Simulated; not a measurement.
# The vacancy V_N in GaN (P6_3mc) at charge +2, part 2 of 2

How does the lattice of GaN (P6_3mc) respond to V_N at charge +2, and which states lie at the filling edge? The model is a cell of 72 host atoms with 1 N taken out.

Plane-wave PAW DFT, r2SCAN and HSE06; relaxation and single points of a defect supercell at fixed charge in a uniform background.

So far: Starting point; Relaxing the atoms, r2SCAN.

## (3) Single point

Level of this step: plane-wave PAW DFT, r2SCAN; single point of a supercell at fixed charge in a uniform background; PAW set soft_1.

The relaxed structure is kept and the sampling changed to a 2×2×2 shifted mesh. This run also reports how far each state near the gap is spread, and the spin density at the nuclei.

The sampling is now a 2×2×2 shifted mesh.

qp2_M1.semi/input.yaml

```yaml
crystal:
  checkpoint: "../qp2_M1.relax.run"
  host: checkpoint
total_charge: 2
basis:
  ecutwfc: 500
  xc_grid: 2
hamiltonian:
  xc: r2scan
  pseudopotentials: { kind: paw, paw: { folder: soft_1 } }
kpoints:
  mp_grid: { grid: [2, 2, 2], shift: [0.5, 0.5, 0.5] }
magnetization:
  spin_polarized: true
  initial_magnetization: 1
  spin_locking: { lock_magnetization: hard }
scf:
  occupations: { method: fixed }
  max_iter: 80
output:
  forces: true
  charged_corrections:
    epsilon: [5.83, 5.83, 6.02]
    static_epsilon: [10.1, 10.1, 11.19]
    defect_position: [0.555556, 0.444444, 0.437947]
  eigenvalues: true
  eigenstates: { localisation: true }
  efg: {}
checkpoint:
  read: "../qp2_M1.relax.run"
  write: "../qp2_M1.semi.run"
  compress: false
  write_wavefunctions: false
  write_every: 100000
```

Run with:

```
dft run input.yaml --threads 32 --pin off --max-ram 84787MiB --backend cuda --events-out ev --progress --plain --runs-dir out --max-vram 78GiB
```

Numbers of over 12 decimals in the logs are rounded to 6 here.

The log of the run:

```text
[...]
crystal.checkpoint: the structure is that of <dir>, a `relax` run, at its step 6: its result, under r2scan at a charge of 2 e; 71 atoms read, 0 with a starting moment; crystal.structure_sha256 for this input is
[...]
device memory: the entry about to start is reckoned to put 25.0 GiB on a device that reports 172.2 GiB free (of which the cap on the GPU budget leaves the run 78.0 GiB)
GPU FFT provider: cuFFT
GPU libraries: cuBLAS 13.8.1, cuFFT 12.4.0, cuSOLVER 12.3.2
GPU matrix products: emulated (plane waves: as basis.precision tells), large ones in fixed point in workspaces of 1.00 GiB
Crystal: 71 atoms, lattice volume = 818.845 Å³
Basis set: ecut = 500 eV, 20899 PW (Γ), exchange–correlation on 144×144×160 points (8 copies of the dense FFT grid, shifted against one another)
Bands: 392, of which v1, the nominal top of the filled ones, is band 321 counted from 1 (320 counted from 0)
Symmetry: 1 space group operations
[...]
k-points: 4 of 8 (time reversal used)
[...]
Stability of the state it starts from, as read at its close in the collinear treatment: not read, because the mixer in use, unlike msr1, does not test its closes by its own steps (another_mixer); its run was given moments
Starting moments: Σ|m| = 1 μB on 71 of 71 sites; this step starts from the density that it was given
[...]
GPU buffer pool allocated for 414720 grid points (all kernels)
GPU transforms: local potential: pruned to the plane-wave sphere, on 72×72×75; band sums: pruned to the plane-wave sphere, on 72×72×80
[...]
SCF iter  11: F=-149982.679478 eV  HF=-149982.679478 eV  |Δ(HF+E_count)|=   2.75e-8  Δρ=5.44e-7 (↑5.36e-7 ↓5.44e-7)  dr2=6.20e-9  dr2_τ=4.67e-11  dr2_m=1.29e-10  M=1.000 μB ∫|m|=1.085 μB  Hψ=6480
SCF 1 converged in 11 iterations: F = -149982.679478 eV  dr2 = 6.20e-9
[...]
this state was not tested for a lower state beside it, because the mixer in use, unlike msr1, does not test its closes by its own steps (another_mixer; see scf.mixing.algorithm and scf.lower_state_search)
SCF converged after 11 iterations
Magnetization: 1.0000 μB (321.0000 up, 320.0000 down)
Absolute magnetization: 1.0899 μB (∫|ρ↑−ρ↓|, with the PAW one-centre terms)
[...]
Per-site moments (μB) at R_I (Å): [(-4.948311238523944e-5, 0.796785), (5.838124817024404e-5, 0.799915), (0.024967, 0.783013), [... 6 left out ...]
Free energy (F): -149982.679478 eV
[...]
Internal energy: -149982.679478 eV  (E = F + TS)
E sigma→0 (E₀):  -149982.679478 eV
Fermi energy:    9.577162 (↑ 9.577162, ↓ 9.236874) eV
[...]
--- Forces (eV/Å), atoms counted from 1 ---
  atom   1  Ga    -0.01030183    -0.00354069    -0.01195828
  atom   2  Ga    -0.00218611    -0.00214576     0.00683484
  [... 4 atoms left out ...]
  [... 65 more lines of this table ...]
  max |Σ_I F_I| component: 1.00e-2 eV/Å
--- PAW observables at the nuclei: V_zz in 10²¹ V/m², potentials from the cell's mean, atoms counted from 1 ---
  [...]
F Makov-Payne    = n/a  (the rows are of the electrons' constant alone; dft place-levels tells what screens the charge)
[...]
--- Band table (eV; the first three rows and the last of 8) ---
[...]
```

Wall time 8.8 s (1 × NVIDIA GB200 with 32 threads of Arm Neoverse V2, shared host); peak memory 2.5 GiB.

Under r2SCAN at a 2×2×2 shifted mesh the largest force component on this structure is 0.06 eV/Å.

From eigenstates.tsv, first k-point; energies on the run's zero. The participation number counts the atoms that a state is spread over, of 71; bands count from 0.

| spin | band | energy (eV) | occupation | participation | largest share on | share |
| --- | --- | --- | --- | --- | --- | --- |
| down | 314 | 8.620 | 1.00 | 39.4 | N71 | 0.06 |
| down | 315 | 8.716 | 1.00 | 40.9 | N46 | 0.05 |
| down | 316 | 8.733 | 1.00 | 39.9 | N62 | 0.06 |
| down | 317 | 8.799 | 1.00 | 37.5 | N12 | 0.05 |
| down | 318 | 8.987 | 1.00 | 41.7 | N50 | 0.04 |
| down | 319 | 9.050 | 1.00 | 38.0 | N23 | 0.05 |
| down | 320 | 10.519 | 0.00 | 12.5 | Ga34 | 0.15 |
| down | 321 | 12.706 | 0.00 | 14.5 | Ga57 | 0.18 |
| down | 322 | 13.037 | 0.00 | 13.2 | Ga33 | 0.23 |
| down | 323 | 13.120 | 0.00 | 12.7 | Ga34 | 0.21 |
| down | 324 | 13.594 | 0.00 | 44.7 | Ga57 | 0.08 |
| up | 315 | 8.703 | 1.00 | 40.8 | N46 | 0.05 |
| up | 316 | 8.721 | 1.00 | 39.5 | N62 | 0.06 |
| up | 317 | 8.787 | 1.00 | 37.7 | N12 | 0.05 |
| up | 318 | 8.974 | 1.00 | 41.4 | N50 | 0.04 |
| up | 319 | 9.039 | 1.00 | 37.5 | N23 | 0.05 |
| up | 320 | 9.577 | 1.00 | 14.5 | Ga34 | 0.14 |
| up | 321 | 12.438 | 0.00 | 11.2 | Ga57 | 0.20 |
| up | 322 | 12.791 | 0.00 | 12.8 | Ga34 | 0.21 |
| up | 323 | 12.832 | 0.00 | 11.7 | Ga33 | 0.23 |
| up | 324 | 13.503 | 0.00 | 55.1 | Ga57 | 0.06 |
| up | 325 | 14.117 | 0.00 | 50.8 | Ga26 | 0.05 |

Under r2SCAN at the first k-point of a 2×2×2 shifted mesh, the highest filled state is spin up, spread over 15 of 71 atoms, and the lowest empty one, 0.94 eV above it, is spin down, spread over 12 of 71 atoms.

The largest moments in the atoms' spheres: N39 0.03, N63 0.03, N32 0.03, N3 0.03, N66 0.03, N42 0.02 μB.

Contact couplings A = (2/3) μ0 ge μB gN μN ρs / (2S h), for each element's most abundant magnetic isotope:

| atom | isotope | distance from the centre (Å) | contact spin density (e/Å³) | A (MHz) |
| --- | --- | --- | --- | --- |
| Ga34 | 69Ga | 2.11 | 0.675 | 107.6 |
| Ga57 | 69Ga | 2.13 | 0.454 | 72.4 |
| Ga26 | 69Ga | 2.14 | 0.437 | 69.7 |
| Ga36 | 69Ga | 3.24 | 0.280 | 44.7 |
| Ga10 | 69Ga | 4.90 | 0.194 | 30.9 |
| Ga41 | 69Ga | 4.90 | 0.193 | 30.8 |
| Ga33 | 69Ga | 2.21 | -0.144 | -23.0 |
| Ga18 | 69Ga | 4.90 | 0.138 | 21.9 |
| Ga44 | 69Ga | 4.56 | -0.0273 | -4.4 |
| Ga60 | 69Ga | 4.56 | -0.0273 | -4.4 |

## (4) Relaxing the atoms, HSE06

A change of functional changes the forces, most of all where a carrier localises, so the structure is relaxed again under HSE06.

The sampling is now one point at (¼, ¼, ¼).

qp2_M1.hrelax/input.yaml

```yaml
crystal:
  checkpoint: "../qp2_M1.relax.run"
  host: checkpoint
total_charge: 2
basis:
  ecutwfc: 420
  xc_grid: 2
hamiltonian:
  xc: hse06
  pseudopotentials: { kind: paw, paw: { folder: soft_1 } }
kpoints:
  mp_grid: { grid: [1, 1, 1], shift: [0.25, 0.25, 0.25] }
magnetization:
  spin_polarized: true
  initial_magnetization: 1
  spin_locking: { lock_magnetization: hard }
scf:
  occupations: { method: fixed }
  max_iter: 80
output:
  forces: true
  charged_corrections:
    epsilon: [5.83, 5.83, 6.02]
    static_epsilon: [10.1, 10.1, 11.19]
    defect_position: [0.555556, 0.444444, 0.437947]
relax:
  f_tol: 0.03
  max_steps: 40
  escape_saddle: false
checkpoint:
  write: "../qp2_M1.hrelax.run"
  compress: false
  write_wavefunctions: true
  write_every: 100000
```

The log of the run:

```text
[...]
Warning: kpoints.mp_grid.shift: disabling space-group detection — at a shift other than 0 and half a step a hybrid functional's run that is held to the crystal's symmetry can end above its lowest state, and by default nothing tells of it, so the full k-mesh [...]
[...]
exact exchange: scf.exx.singularity resolves to wigner_seitz, which cuts the screened interaction at the faces of the exchange supercell's Wigner-Seitz cell, so that each pair interacts once, at the shortest of its separations (the periodic images that this [...]
[...]
davidson cushion auto → on  (no smearing: the cushion is to keep the highest requested band from converging to the state above it; pin scf.eigensolver.cushion to override)
[...]
Crystal: 71 atoms, lattice volume = 818.845 Å³
Basis set: ecut = 420 eV, 15995 PW (Γ), exchange–correlation on 128×128×144 points (8 copies of the dense FFT grid, shifted against one another)
[...]
Free energy (F): -149698.070056 eV
Frozen-core exchange: fock
[...]
Internal energy: -149698.070056 eV  (E = F + TS)
E sigma→0 (E₀):  -149698.070056 eV
Fermi energy:    9.345058 (↑ 9.345058, ↓ 8.435618) eV
[...]
--- Forces (eV/Å), atoms counted from 1 ---
  atom   1  Ga    -0.00047225     0.00054766    -0.00405188
  atom   2  Ga     0.00090784    -0.00079973    -0.00333289
  [... 4 atoms left out ...]
  [... 65 more lines of this table ...]
  max |Σ_I F_I| component: 8.48e-4 eV/Å
[...]
--- Band table (eV) ---
[...]
guard bands above this table: 36 of the run's 392 bands. The solve was not asked for them (output.publish_guard_bands: true or output.eigenvalues: true publishes all)
--- Relaxed structure (3 steps of the walk, 3 accepted, 0 SCFs on fresh bases) ---
  F+E_penalty+E_count = -149698.07005580 eV   max|allowed force component| = 1.127e-2 eV/Å
  atoms:
    - { symbol: Ga, position: [0.219890, 0.109626, 0.248598] }
    - { symbol: Ga, position: [0.108670, 0.220705, 0.501490] }
    [... 4 atoms left out ...]
  [... 65 more lines of this table ...]
[key lines of the parts left out:]
Magnetization: 1.0000 μB (321.0000 up, 320.0000 down)
```

Wall time 30 s (1 × NVIDIA GB200 with 32 threads); peak memory 2.9 GiB; 2.3 min of CPU time.

Step by step:

| step | energy less that of the first step (eV) | largest force component (eV/Å) |
| --- | --- | --- |
| 1 | 0.0000 | 0.1398 |
| 2 | -0.0037 | 0.0347 |
| 3 | -0.0043 | 0.0113 |

The atoms that moved most (Å):

| atom | dx | dy | dz | length |
| --- | --- | --- | --- | --- |
| Ga33 | 0.001 | -0.003 | -0.017 | 0.018 |
| Ga34 | -0.012 | 0.010 | 0.004 | 0.016 |
| Ga57 | 0.009 | 0.006 | 0.003 | 0.011 |
| Ga26 | -0.002 | -0.008 | 0.003 | 0.009 |

The largest force component ends at 0.0113 eV/Å, within the tolerance of 0.03 eV/Å. The energy fell by 0.00 eV.

The atoms nearest to the centre after the run:

| atom | distance (Å) |
| --- | --- |
| Ga34 | 2.130 |
| Ga57 | 2.141 |
| Ga26 | 2.153 |
| Ga33 | 2.226 |
| N58 | 3.171 |
| N66 | 3.172 |
| N42 | 3.173 |
| N59 | 3.173 |
| N35 | 3.178 |
| N27 | 3.178 |
| N28 | 3.180 |
| N11 | 3.181 |
| N63 | 3.185 |
| N39 | 3.185 |
| N3 | 3.186 |
| N32 | 3.191 |

## (5) Single point on the relaxed structure

This run also reports how far each state near the gap is spread, and the spin density at the nuclei.

qp2_M1.hyb/input.yaml

```yaml
crystal:
  checkpoint: "../qp2_M1.hrelax.run"
  host: checkpoint
total_charge: 2
basis:
  ecutwfc: 420
  xc_grid: 2
hamiltonian:
  xc: hse06
  pseudopotentials: { kind: paw, paw: { folder: soft_1 } }
kpoints:
  mp_grid: { grid: [1, 1, 1], shift: [0.25, 0.25, 0.25] }
magnetization:
  spin_polarized: true
  initial_magnetization: 1
  spin_locking: { lock_magnetization: hard }
scf:
  occupations: { method: fixed }
  max_iter: 80
output:
  forces: true
  charged_corrections:
    epsilon: [5.83, 5.83, 6.02]
    static_epsilon: [10.1, 10.1, 11.19]
    defect_position: [0.555556, 0.444444, 0.437947]
  eigenvalues: true
  eigenstates: { localisation: true }
  efg: {}
checkpoint:
  read: "../qp2_M1.hrelax.run"
  write: "../qp2_M1.hyb.run"
  compress: false
  write_wavefunctions: false
  write_every: 100000
```

The log of the run:

```text
[...]
Crystal: 71 atoms, lattice volume = 818.845 Å³
Basis set: ecut = 420 eV, 15995 PW (Γ), exchange–correlation on 128×128×144 points (8 copies of the dense FFT grid, shifted against one another)
Bands: 392, of which v1, the nominal top of the filled ones, is band 321 counted from 1 (320 counted from 0)
Symmetry: 1 space group operations
k-points: 1
[...]
Exchange kernel: α = 0.2500, screened, ω = 0.2079 Å⁻¹, Wigner–Seitz truncation, v(0) = 874.4011 eV·Å³, q-mesh 1×1×1, nearest image of the exchange supercell L = 9.55 Å, pair-density grid 45×45×48, without the augmentation charges, whose exchange is taken in [...]
Frozen-core exchange: fock
[...]
SCF iter   2: F=-149698.070056 eV  HF=-149698.070056 eV  |Δ(HF+E_count)|=   4.22e-9  Δρ=3.65e-7 (↑3.65e-7 ↓3.04e-7)  dr2=3.44e-9  dr2_m=1.24e-10  M=1.000 μB ∫|m|=1.084 μB sched 1.91e-12)  Hψ=1898
[...]
SCF 2 converged in 3 iterations: F = -149698.070056 eV  dr2 = 8.86e-11
[...]
Magnetization: 1.0000 μB (321.0000 up, 320.0000 down)
Absolute magnetization: 1.0896 μB (∫|ρ↑−ρ↓|, with the PAW one-centre terms)
[...]
Per-site moments (μB) at R_I (Å): [(-8.51590943061433e-5, 0.796598), (2.0416365100006203e-5, 0.799848), (0.040212, 0.781810), [... 6 left out ...]
Free energy (F): -149698.070056 eV
[...]
Internal energy: -149698.070056 eV  (E = F + TS)
E sigma→0 (E₀):  -149698.070056 eV
Fermi energy:    9.345058 (↑ 9.345058, ↓ 8.435624) eV
[...]
--- Forces (eV/Å), atoms counted from 1 ---
  atom   1  Ga    -0.00042763     0.00054354    -0.00403132
  atom   2  Ga     0.00109733    -0.00066524    -0.00334697
  [... 4 atoms left out ...]
  [... 65 more lines of this table ...]
  max |Σ_I F_I| component: 6.97e-5 eV/Å
[...]
--- Band table (eV) ---
[...]
```

The job ended after 16 s (1 × NVIDIA GB200 with 32 threads; peak memory 2.7 GiB).

Under HSE06 at one point at (¼, ¼, ¼), the highest filled state is spin up, spread over 13 of 71 atoms, and the lowest empty one, 1.42 eV above it, is spin down, spread over 12 of 71 atoms.

The largest moments in the atoms' spheres: N66 0.04, N3 0.04, N39 0.02, N63 0.02, N32 0.02, N42 0.02 μB.

Contact couplings A = (2/3) μ0 ge μB gN μN ρs / (2S h), for each element's most abundant magnetic isotope:

| atom | isotope | distance from the centre (Å) | contact spin density (e/Å³) | A (MHz) |
| --- | --- | --- | --- | --- |
| Ga34 | 69Ga | 2.13 | 0.698 | 111.3 |
| Ga36 | 69Ga | 3.24 | 0.264 | 42.0 |
| Ga57 | 69Ga | 2.14 | 0.222 | 35.4 |
| Ga18 | 69Ga | 4.90 | -0.216 | -34.5 |
| Ga26 | 69Ga | 2.15 | 0.211 | 33.7 |

From the caveats of place-levels on the HSE06 run of this state at one point at (¼, ¼, ¼), each cut to its opening words:

- charge +2 (1 μB): how wide its charge is, is not read beside other atoms or cores, and a band state would take no correction
- charge +2 (1 μB): its alignment with the host at atomic sites is doubtful: the mean over the far sites moves by -0.0848 eV from their farther parts to their nearer, more than [...]
- charge +2 (1 μB): flagged: stability check not made

## (6) Results

```
charge                                                                    : +2
total moment                                                              : 1.00 μB, locked in the input
energy gained in the first finished relaxation of this state as set up    : 2.40 eV, from the randomly displaced start
largest displacement from the ideal sites (HSE06)                         : 0.28 Å, counted against the far atoms
atoms nearest to the centre (HSE06)                                       : Ga 2.13, Ga 2.14, Ga 2.15, Ga 2.23, N 3.17, N 3.17, N 3.17, N 3.17, N 3.18, N 3.18, N 3.18, N 3.18, N 3.18, N 3.19 Å
highest filled state at the first k-point (r2SCAN, 2×2×2 shifted mesh)    : spin up, spread over 15 of 71 atoms
lowest empty state at the first k-point (r2SCAN, 2×2×2 shifted mesh)      : 0.94 eV above it, spin down, spread over 12 of 71 atoms
largest moment in an atom's sphere (r2SCAN, 2×2×2 shifted mesh)           : 0.03 μB on N39, 3.2 Å from the centre; 2 others come within a tenth of that
largest contact hyperfine coupling (r2SCAN, 2×2×2 shifted mesh)           : 108 MHz (69Ga, Ga34)
highest filled state at the first k-point (HSE06, one point at (¼, ¼, ¼)) : spin up, spread over 13 of 71 atoms
lowest empty state at the first k-point (HSE06, one point at (¼, ¼, ¼))   : 1.42 eV above it, spin down, spread over 12 of 71 atoms
largest moment in an atom's sphere (HSE06, one point at (¼, ¼, ¼))        : 0.04 μB on N66, 3.2 Å from the centre; 1 other comes within a tenth of that
largest contact hyperfine coupling (HSE06, one point at (¼, ¼, ¼))        : 111 MHz (69Ga, Ga34)
```

**Reading.** At charge +2 the cell relaxes by 2.40 eV from its start (a figure that depends in part on that start) in its first finished relaxation; after the last one (HSE06) atoms stand up to 0.28 Å from the ideal sites; at the first k-point (r2SCAN, 2×2×2 shifted mesh) the highest filled state is spread over 15 of 71 atoms and the lowest empty one lies 0.94 eV above it. place-levels (HSE06) holds charge +2 at 1 μB, and puts (+3/+2) at 0.44 eV and (+2/+1) at 0.44 eV above the valence top, with a gap of 3.20 eV. The energy fell by 2.401 eV from the randomly displaced start; against the sites as typed, Ga33 ends farthest off, by 0.26 Å, once the mean shift is taken out. Under HSE06, from the first step to the last the energy fell by 0.004 eV, and the largest move was 0.018 Å (Ga33). Keep in mind (HSE06 results): one k-point off the zone centre stands for the whole zone.

[Logs are printed without paths, hosts, clocks, repeated set-up lines and the standing remarks that a program may print on its own settings, such as how far it seeks lower states.]

[Hosts, paths, dates, database ids (printed as entryN), source tags and the programs' standing remarks are cut or masked in the printed files.]

[A defect's name tells the site on which it was built; relaxed atoms can leave that site.]

[For some hosts the program warned that the k-mesh of the response run may be too coarse for force constants and the static dielectric constant; such warnings are not shown here.]
